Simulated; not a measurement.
## GaP (F-43m): the G0W0 gap against the k mesh

Wanted: mesh convergence of the gap correction in GaP (F-43m).

Method: G0W0 on PBE, plane waves, PAW; PAW set soft_1.

Report form: the programs' logs are mostly left out.

### 1. The starting structure

The structure is cubic, space group F-43m (No. 216). The conventional cell has a = 5.451 Å, b = 5.451 Å, c = 5.451 Å, α = 90.00°, β = 90.00°, γ = 90.00°. Ga has 4 P at 2.36 Å nearest. Nearest to P lie 4 Ga at 2.36 Å. Farther neighbours are not listed.

The cell and positions come from the Crystallography Open Database and are kept as given unless a step says otherwise.

### 2. The 4×4×4 mesh

G0W0 replaces the xc potential by the self-energy, built once from these orbitals. Only a window of levels is corrected, while the sums run over the empty bands that the input names. This step takes PAW set soft_1 files.

The input, input.yaml:

```yaml
crystal:
  lattice:
    - [0.0, 2.72525, 2.72525]
    - [2.72525, 0.0, 2.72525]
    - [2.72525, 2.72525, 0.0]
  atoms:
    - { symbol: Ga, position: [0.0, 0.0, 0.0] }
    - { symbol: P, position: [0.25, 0.25, 0.25] }
kpoints:
  mp_grid: { grid: [4, 4, 4] }
hamiltonian:
  xc: pbe
  pseudopotentials: { kind: paw, paw: { folder: soft_1 } }
scf:
  occupations: { method: fixed }
gw:
  n_empty_bands: 91
  ecut_chi: 100
  qp_bands: [v2, c2]
  qp_kpoints: band_edges
  screening: { model: contour_deformation }
```

On the command line:

```console
$ dft run input.yaml --threads 3 --pin off --max-ram 92160MiB --backend cuda --events-out ev --progress --plain --runs-dir out --devices 1 --max-vram 13GiB
```

Wall time 12 s (1 × NVIDIA H100 80GB HBM3 (shared by 6 runs) with 3 threads of AMD EPYC 7R13 (Zen 3), shared host); peak memory 1 GiB.

Numbers from this step:

| Item | Value |
| --- | --- |
| bands summed | 100 |
| RPA ε∞ on this mesh (eigenvalues) | 18.12, 18.12, 18.12 |
| plane waves in the screening matrix | 89 |
| q-points in the mesh | 64 |
| G0W0 gap on the mesh | 2.030 eV |
| k of the valence top | 0, 0, 0 |
| k of the conduction bottom | 0, -0.5, -0.5 |
| starting gap on the mesh | 1.629 eV |
| Z at the valence top | 0.7653 |
| Z at the conduction bottom | 0.7917 |
| least direct G0W0 gap on the computed points | 2.686 eV |

The gap on the mesh goes from 1.63 eV to 2.03 eV, a correction of +0.40 eV. Between the two edge states, bare exchange in place of the xc potential would open the gap by 5.81 eV, and correlation takes back 5.41 eV.

### 3. The 6×6×6 mesh

A second mesh at equal bands and cutoff isolates the sampling error.

Changes to input.yaml since step 2:

```diff
@@ -9,3 +9,3 @@
 kpoints:
-  mp_grid: { grid: [4, 4, 4] }
+  mp_grid: { grid: [6, 6, 6] }
 hamiltonian:
```

Elapsed: 14 s, on 1 × NVIDIA H100 80GB HBM3 (shared by 6 runs) with 3 threads; peak memory 1 GiB; 16 s of CPU time.

Numbers from this step:

| Item | Value |
| --- | --- |
| bands summed | 100 |
| RPA ε∞ on this mesh (eigenvalues) | 12.16, 12.16, 12.16 |
| plane waves in the screening matrix | 89 |
| q-points in the mesh | 216 |
| G0W0 gap on the mesh | 2.088 eV |
| k of the valence top | 0, 0, 0 |
| k of the conduction bottom | 0, -0.5, -0.5 |
| starting gap on the mesh | 1.651 eV |
| Z at the valence top | 0.7659 |
| Z at the conduction bottom | 0.7928 |
| least direct G0W0 gap on the computed points | 2.703 eV |

Against the run with 4×4×4 mesh, 91 empty bands, screening to 100 eV, PAW set soft_1 files, the gap moves by +0.06 eV, while the start moved by +0.02 eV.

### 4. The 8×8×8 mesh

Changes to input.yaml since step 3:

```diff
@@ -9,3 +9,3 @@
 kpoints:
-  mp_grid: { grid: [6, 6, 6] }
+  mp_grid: { grid: [8, 8, 8] }
 hamiltonian:
```

It took 24 s on 1 × NVIDIA H100 80GB HBM3 (shared by 6 runs) with 3 threads; peak memory 1.1 GiB.

This step gave:

| Quantity | Value |
| --- | --- |
| bands summed | 100 |
| RPA ε∞ on this mesh (eigenvalues) | 10.53, 10.53, 10.53 |
| plane waves in the screening matrix | 89 |
| G0W0 gap on the mesh | 2.103 eV |
| k of the valence top | 0, 0, 0 |
| k of the conduction bottom | 0, -0.5, -0.5 |
| starting gap on the mesh | 1.642 eV |
| least direct G0W0 gap on the computed points | 2.706 eV |

Against the run with 6×6×6 mesh, 91 empty bands, screening to 100 eV, PAW set soft_1 files, the gap moves by +0.015 eV.

### 5. The 10×10×10 mesh

Changes to input.yaml since step 4:

```diff
@@ -9,3 +9,3 @@
 kpoints:
-  mp_grid: { grid: [8, 8, 8] }
+  mp_grid: { grid: [10, 10, 10] }
 hamiltonian:
```

Run time: 43 s. Hardware: 1 × NVIDIA H100 80GB HBM3 (shared by 6 runs) with 3 threads; peak memory 1.2 GiB; 76 s of CPU time.

This step gave:

```yaml
bands_summed: 100
rpa_eps_infinity_on_this_mesh_eigenvalues: 10.02, 10.02, 10.02
plane_waves_in_the_screening_matrix: 89
g0w0_gap_on_the_mesh: 2.106 eV
k_of_the_valence_top: 0, 0, 0
k_of_the_conduction_bottom: 0, -0.5, -0.5
starting_gap_on_the_mesh: 1.605 eV
least_direct_g0w0_gap_on_the_computed_points: 2.705 eV
```

Against the run with 8×8×8 mesh, 91 empty bands, screening to 100 eV, PAW set soft_1 files, the gap moves by +0.003 eV, while the start moved by −0.04 eV.

### 6. The meshes together

Times are wall times on 1 × NVIDIA H100 80GB HBM3 (shared by 6 runs) with 3 threads of AMD EPYC 7R13 (Zen 3), shared host, good to a factor of about two.

```tsv
mesh	points	irreducible	start (eV)	G0W0 (eV)	shift (eV)	RPA ε∞ (mean)	time
4×4×4	64	8	1.629	2.030	+0.401	18.12	12 s
6×6×6	216	16	1.651	2.088	+0.437	12.16	14 s
8×8×8	512	29	1.642	2.103	+0.460	10.53	24 s
10×10×10	1000	47	1.605	2.106	+0.501	10.02	43 s
```

### 7. Results

```yaml
4x4x4: 2.030 eV (shift +0.401)
6x6x6: 2.088 eV (shift +0.437)
8x8x8: 2.103 eV (shift +0.460)
10x10x10: 2.106 eV (shift +0.501)
settings: PBE start, 91 empty bands, 100 eV
```

**Reading.** The shift is +0.40 eV on 4×4×4 and +0.50 eV on 10×10×10; the last step moves it by +0.040 eV. The RPA ε∞ (mean) ranges from 10.02 to 18.12 and ends at 10.02; the coarsest mesh overstates it. On 10×10×10 the states that bound the G0W0 gap lie 1.655 eV apart in the start, so part of the shift is a change of edge. From 64 to 1000 points the time grows 3.5-fold. Bands and cutoff are modest here, so the values stand off the basis limit. The many-body steps are scalar-relativistic: spin-orbit coupling is not in them.

[Paths, hosts, dates, memory and timing lines, banners, echoed tables and standing remarks are left out of the program output.]

[Logs are printed without paths, hosts, clocks, repeated set-up lines and the standing remarks that a program may print on its own settings, such as how far it seeks lower states.]

[Runs of the session that timed out or met a known fault of the program may be left out.]

[Cells called generated may have been cut or substituted from an entry of the Crystallography Open Database or the Materials Project.]

[Hosts, paths, dates, database ids (printed as entryN), source tags and the programs' standing remarks are cut or masked in the printed files.]
